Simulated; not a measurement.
# What other settings do to the phonons of AgO (F-43m), part 2 of 2

Wanted: the effect of changed and faulty phonon settings on AgO (F-43m).

DFT PBE, scalar-relativistic, plane waves, norm-conserving pseudopotentials.

So far. Step 2 (Modes at Γ): Before it was imposed, the acoustic sum rule was missed by 2.3e-4 eV/Å². Small misses are needed for a sound result but don't prove that mesh and cutoff are converged. The lowest optical mode is real, 167 cm⁻¹.

## (5) Test: Gaussian smearing 0.01 eV

The change under test: Gaussian smearing 0.01 eV. Smearing changes how the states near the Fermi level or the gap screen a displacement. Against the base run the input also has a 2×2×2 q mesh.

File input.yaml:

```yaml
crystal:
  lattice:
    - [0.0, 2.5234791959, 2.5234791959]
    - [2.5234791959, 0.0, 2.5234791959]
    - [2.5234791959, 2.5234791959, 0.0]
  atoms:
    - { symbol: Ag, position: [0.0, 0.0, 0.0] }
    - { symbol: O, position: [0.25, 0.25, 0.25] }
kpoints:
  mp_grid: { grid: [16, 16, 16] }
hamiltonian:
  xc: pbe
  pseudopotentials: { kind: nc }
scf:
  occupations: { method: gaussian, width: 0.01 }
output:
  eigenvalues: true
phonons:
  method: dfpt
  qmesh: [2, 2, 2]
  temperatures: { t_max: 1000, t_step: 50 }
  qpath:
    path:
      - [[0.0, 0.0, 0.0], [-0.5, -0.5, 0.0], [-0.375, -0.375, 0.25]]
      - [[-0.375, 0.0, 0.375], [0.0, 0.0, 0.0], [0.0, 0.0, 0.5], [-0.5, -0.25, 0.25], [-0.5, -0.5, 0.0]]
    npoints: 10
```

Run with:

```console
$ dft run input.yaml --threads 4 --pin off --max-ram 7168MiB --backend cpu --events-out ev --progress --plain --runs-dir out
```

Numbers of over 12 decimals in the logs are rounded to 6 here.

Log:

```text
[...]
Crystal: 2 atoms, lattice volume = 32.139 Å³
Basis set: ecut = 1240 eV, 3143 PW (Γ), exchange–correlation on 90×90×90 points (8 copies of the dense FFT grid, shifted against one another)
Bands: 17, of which v1, the nominal top of the filled ones, is band 13 counted from 1 (12 counted from 0)
Symmetry: 24 space group operations
k-points: 145 of 4096 (time reversal used)
[...]
SCF iter   1: F=—  HF=-4676.556230 eV  |F-HF|=—  |Δ(HF+E_count)|=         —  Δρ=7.21e-2  dr2=1.17e0  ethr=3.10e-3  ⟨swp⟩=5.0  Hψ=12547  notcnv=0
[...]
SCF iter   9: F=-4676.332814 eV  HF=-4676.332814 eV  |F-HF|=1.82e-12  |Δ(HF+E_count)|=  2.36e-11  Δρ=9.25e-8  dr2=1.05e-12  ethr=1.00e-12  ⟨swp⟩=8.1  Hψ=12443  notcnv=0
SCF 1 converged in 9 iterations: F = -4676.332814 eV  dr2 = 1.05e-12
[...]
NSCF: frozen V_eff on 145 k-points
[...]
SCF converged after 9 iterations
Free energy (F): -4676.332814 eV
[...]
Internal energy: -4676.332727 eV  (E = F + TS)
E sigma→0 (E₀):  -4676.332770 eV
Entropy (-TS):   -0.000086 eV (-0.043 meV/atom)
Fermi energy:    8.752103 eV
[...]
--- Band table (eV; the first three rows and the last of 145) ---
  k-point 0: bands = [... 9 lower, 5.9366, 9.2449, 9.5082, 9.5082, 9.5082, 22.2685, 22.2685, 22.2685]
  k-point 1: bands = [... 9 lower, 5.9325, 9.0737, 9.4865, 9.4865, 9.7206, 21.8360, 22.2946, 22.2946]
  k-point 2: bands = [... 9 lower, 5.9236, 8.7703, 9.4225, 9.4225, 10.1391, 20.8485, 22.3553, 22.3553]
  k-point 144: bands = [... 9 lower, 6.5716, 6.5813, 6.6828, 8.1711, 16.2642, 17.0319, 18.7091, 19.0903]
--- Phonons (Γ-DFPT): 2 representative perturbations + reference (Σ response iterations 7) ---
  ASR residual: 1.654e-4 → 0.000e0 eV/Å²; symmetrization residual: 5.109e-6 eV/Å²
  ASR residual per site (eV/Å²): 1.65e-4 8.72e-5
  Γ frequencies (cm⁻¹): 0.00 0.00 0.00 212.06 212.06 212.06
--- Phonons (arbitrary-q DFPT): 3 irreducible q on the 2×2×2 mesh ---
  q = [0.0000, 0.0000, 0.0000] (star 1, of the zone-centre solve; hermiticity 4.43e-6, symmetrization 2.10e-14): -0.00 -0.00 0.00 212.06 212.06 212.06
  q = [0.0000, 0.0000, -0.5000] (star 4, 2 solved perturbations on 1098 of 4096 k-point pairs; hermiticity 4.16e-7, symmetrization 4.87e-13, the responses' own estimated error 4.0e-5 eV/Å²): -18.46 -18.46 128.84 266.71 266.71 343.23
  q = [0.0000, -0.5000, -0.5000] (star 3, 4 solved perturbations in 1940 linear systems a pass and spin channel, the states on 621 of 4096 k-point pairs; hermiticity 1.47e-7, symmetrization 7.06e-13, the responses' own estimated error 4.3e-5 eV/Å²): -37.88 -37.88 138.89 205.48 304.12 304.12
  sum rule: each row above includes the acoustic sum rule's correction from the zone centre's row sums; it moved no ω² by more than (1.22 cm⁻¹)²
  mesh force constants: q→R imaginary residual 2.19e-17; ASR residual 1.654e-4 → 0.000e0 eV/Å²; symmetrization residual 3.553e-15 eV/Å²
  interpolated dispersion: 62 rows × 6 modes
  density of states and harmonic sums: on the 22×22×22 q-mesh, interpolated from the force constants of a 2×2×2 supercell (no non-analytic term)
  largest difference from the sums on the solved wave vectors: F 2.58e-1 eV, S 3.46e-4 and C_V 8.80e-5 eV/K
  zero-point energy: 0.060750 eV/cell   skipped modes (ω ≤ 0): 384, of them read as no rigid motion or as one in doubt: 381 (1.104e0 modes/cell left out, lowest -47.75 cm⁻¹)   left out of the sums: 1.84e-1 of the cell's modes: C_V's classical limit lies that fraction below 3 k_B per atom; for a crystal, a wire or a layer, F and S can be off by more, and a phonons.interpolated_qmesh denser along its periods is the remedy for the sampling
```

Wall time 3.6 min (4 threads of Arm Neoverse V2, shared host); peak memory 4.8 GiB; 14 min of CPU time.

This step gave:

| Item | Value |
| --- | --- |
| sum-rule residual before enforcement | 1.65e-4 eV/Å² |
| lowest frequency on the path | -47.84 cm⁻¹ |
| highest frequency on the path or at a solved wavevector | 343.2 cm⁻¹ |
| highest optical mode at the zone centre (no LO-TO term) | 212.1 cm⁻¹ |
| lowest optical zone-centre mode | 212.1 cm⁻¹ |
| lowest mode on the q mesh (acoustic modes at Γ apart) | -37.88 cm⁻¹ |

Frequencies (cm⁻¹) solved at each irreducible wavevector; negative means imaginary. Frequencies by wavevector, by row:

| q in reciprocal lattice units | star | mode 1 | mode 2 | mode 3 | mode 4 | mode 5 | mode 6 |
| --- | --- | --- | --- | --- | --- | --- | --- |
| 0 0 0 | 1 | 0 | 0 | 0 | 212.1 | 212.1 | 212.1 |
| 0 0 -0.5 | 4 | -18.5 | -18.5 | 128.8 | 266.7 | 266.7 | 343.2 |
| 0 -0.5 -0.5 | 3 | -37.9 | -37.9 | 138.9 | 205.5 | 304.1 | 304.1 |

Patterns of degenerate modes are one choice out of their space. The modes at Γ (shares of kinetic energy by element, %):

| mode | frequency (cm⁻¹) | symmetry | Ag % | O % |
| --- | --- | --- | --- | --- |
| 1 | 0.0 | acoustic | 87 | 13 |
| 2 | 0.0 | acoustic | 87 | 13 |
| 3 | 0.0 | acoustic | 87 | 13 |
| 4 | 212.1 | T2 | 13 | 87 |
| 5 | 212.1 | T2 | 13 | 87 |
| 6 | 212.1 | T2 | 13 | 87 |

With Gaussian smearing 0.01 eV the modes at Γ move by up to 45.3 cm⁻¹.

## (6) Test: spin polarisation on

The change under test: spin polarisation on. A non-magnetic cell should fall back to the same result. Against the base run the input also has Gaussian smearing of 0.05 eV.

File input.yaml:

```yaml
crystal:
  lattice:
    - [0.0, 2.5234791959, 2.5234791959]
    - [2.5234791959, 0.0, 2.5234791959]
    - [2.5234791959, 2.5234791959, 0.0]
  atoms:
    - { symbol: Ag, position: [0.0, 0.0, 0.0], spin: 1.0 }
    - { symbol: O, position: [0.25, 0.25, 0.25] }
kpoints:
  mp_grid: { grid: [16, 16, 16] }
hamiltonian:
  xc: pbe
  pseudopotentials: { kind: nc }
scf:
  occupations: { method: gaussian, width: 0.05 }
output:
  eigenvalues: true
  populations: true
magnetization:
  spin_polarized: true
phonons:
  method: dfpt
```

Log:

```text
[...]
Crystal: 2 atoms, lattice volume = 32.139 Å³
Basis set: ecut = 1240 eV, 3143 PW (Γ), exchange–correlation on 90×90×90 points (8 copies of the dense FFT grid, shifted against one another)
Bands: 17, of which v1, the nominal top of the filled ones, is band 13 counted from 1 (12 counted from 0)
Symmetry: 24 space group operations
[...]
k-points: 145 of 4096 (time reversal used)
[...]
Starting moments: Σ|m| = 1 μB on 1 of 2 sites
[...]
SCF 1 converged in 21 iterations: F = -4676.334244 eV  dr2 = 3.62e-10
k-points: 349 of 4096 (irreducible under 8 space group operations, time reversal used)
[...]
Stability of the state it starts from, as read at its close in the collinear treatment: not read negative (Ritz values of 1 − χ₀K, real part plus size of imaginary part, from 0.030 to 0.034, by its mixing steps under the symmetry group of the SCF that read it); its run was given moments
iter 1 solved again at ethr=1.33e-7 eV; its pass at ethr=3.10e-3 eV (dr2=3.32e-5 eV) is discarded
SCF iter   1: F=—  HF=-4676.334131 eV  |F-HF|=—  |Δ(HF+E_count)|=         —  Δρ=8.86e-7 (↑8.86e-7 ↓8.86e-7)  dr2=7.49e-10  dr2_m=0.00e0  M=0.000 μB ∫|m|=0.000 μB  β_m=0.30  ethr=1.33e-7  ⟨swp⟩=3.0  Hψ=48422  notcnv=0
eigensolver tolerance schedule: the retry pair's looser diagonalisation over-reported the residual by 44267.39 of it (diagonalisation noise at an unbounded share of the residual, at the tolerance the schedule requests for it); recorded, not acted on — ethr = c·dr2/N_el stays at c = 1.0e-1
[...]
spin=Collinear: Kerker preconditioning applied to the charge; magnetization (m = ρ↑ − ρ↓) channel mixes plain (no charge-response kernel on spin).
SCF iter   2: F=—  HF=-4676.334244 eV  |F-HF|=—  |Δ(HF+E_count)|=   1.13e-4  Δρ=8.91e-7 (↑8.91e-7 ↓8.91e-7)  dr2=1.06e-9  dr2_m=0.00e0  M=0.000 μB ∫|m|=0.000 μB  β_m=0.30  ethr=3.00e-12  ⟨swp⟩=4.2  Hψ=15282  notcnv=0
[...]
SCF iter   9: F=-4676.334244 eV  HF=-4676.334244 eV  |F-HF|=2.73e-12  |Δ(HF+E_count)|=  3.64e-12  Δρ=3.05e-8 (↑3.05e-8 ↓3.05e-8)  dr2=1.00e-12  dr2_m=0.00e0  M=0.000 μB ∫|m|=0.000 μB  ethr=1.00e-12  ⟨swp⟩=4.0  Hψ=26357  notcnv=0
SCF 2 converged in 9 iterations: F = -4676.334244 eV  dr2 = 1.00e-12
[...]
SCF converged after 9 iterations
Magnetization: 0.0000 μB (12.5000 up, 12.5000 down)
Absolute magnetization: 0.0000 μB (∫|ρ↑−ρ↓|)
[...]
Per-site moments (μB) at R_I (Å): [(0.0, 0.901476), (0.0, 0.901476)]
Free energy (F): -4676.334244 eV
[...]
Internal energy: -4676.331016 eV  (E = F + TS)
E sigma→0 (E₀):  -4676.332630 eV
Entropy (-TS):   -0.003228 eV (-1.614 meV/atom)
Fermi energy:    8.754711 eV
[...]
--- Band table (eV; the first three rows and the last of 698) ---
  k-point 0 ↑: bands = [... 9 lower, 5.9368, 9.2447, 9.5080, 9.5080, 9.5080, 22.2685, 22.2685, 22.2685]
  k-point 1 ↑: bands = [... 9 lower, 5.9326, 9.0736, 9.4863, 9.4863, 9.7204, 21.8360, 22.2946, 22.2946]
  k-point 2 ↑: bands = [... 9 lower, 5.9237, 8.7701, 9.4223, 9.4223, 10.1389, 20.8484, 22.3552, 22.3552]
  k-point 348 ↓: bands = [... 9 lower, 6.5716, 6.5813, 6.6826, 8.1710, 16.2640, 17.0318, 18.7088, 19.0902]
[...]
ASR residual: 8.087e-5 → 0.000e0 eV/Å²; symmetrization residual: 8.248e-7 eV/Å²
  ASR residual per site (eV/Å²): 2.81e-5 8.09e-5
  Γ frequencies (cm⁻¹): 0.00 0.00 0.00 152.67 152.67 152.67
[...]
--- Löwdin populations: 2 sites ---
  site symbol       q [e]    m [muB]
     0     Ag     18.0205     0.0000
     1      O      6.8516     0.0000
  spilling = 0.005115 (of n_electrons = 25.000000)
```

It took 2 min on 4 threads; peak memory 3.2 GiB.

Numbers from this step:

```
sum-rule residual before enforcement                    : 8.09e-5 eV/Å²
highest optical mode at the zone centre (no LO-TO term) : 152.7 cm⁻¹
lowest optical zone-centre mode                         : 152.7 cm⁻¹
```

Patterns of degenerate modes are one choice out of their space. The modes at Γ (shares of kinetic energy by element, %):

| mode | frequency (cm⁻¹) | symmetry | Ag % | O % |
| --- | --- | --- | --- | --- |
| 1 | 0.0 | acoustic | 87 | 13 |
| 2 | 0.0 | acoustic | 87 | 13 |
| 3 | 0.0 | acoustic | 87 | 13 |
| 4 | 152.7 | T2 | 13 | 87 |
| 5 | 152.7 | T2 | 13 | 87 |
| 6 | 152.7 | T2 | 13 | 87 |

With spin polarisation on the modes at Γ move by up to 14.1 cm⁻¹.

## (7) Results

```
highest optical mode at the zone centre (no LO-TO term), base                      : 167 cm⁻¹
lowest optical zone-centre mode, base                                              : 167 cm⁻¹
highest optical mode at the zone centre (no LO-TO term), Gaussian smearing 0.01 eV : 212 cm⁻¹
lowest optical zone-centre mode, Gaussian smearing 0.01 eV                         : 212 cm⁻¹
highest optical mode at the zone centre (no LO-TO term), spin polarisation on      : 153 cm⁻¹
lowest optical zone-centre mode, spin polarisation on                              : 153 cm⁻¹
```

In words: Of the tests that ran, the largest move (45.3 cm⁻¹) comes with Gaussian smearing 0.01 eV. With three SCF iterations the run did not converge: too few SCF iterations. With Fermi-Dirac smearing 0.25 eV the run was stopped at its time limit after 263 s, which says nothing on the setting. With Gaussian smearing 0.01 eV the modes at Γ move by up to 45.3 cm⁻¹. With spin polarisation on the modes at Γ move by up to 14.1 cm⁻¹. With no gap, or one that is small against the smearing, the frequencies hang on the k mesh and the smearing, most of all near Kohn anomalies. The base run is without spin polarisation, although the cell has an odd electron count. These are harmonic frequencies at zero temperature: anharmonic shifts, linewidths and thermal expansion are left out.

[Logs are printed without paths, hosts, clocks, repeated set-up lines and the standing remarks that a program may print on its own settings, such as how far it seeks lower states.]

[Hosts, paths, dates, database ids (printed as entryN), source tags and the programs' standing remarks are cut or masked in the printed files.]
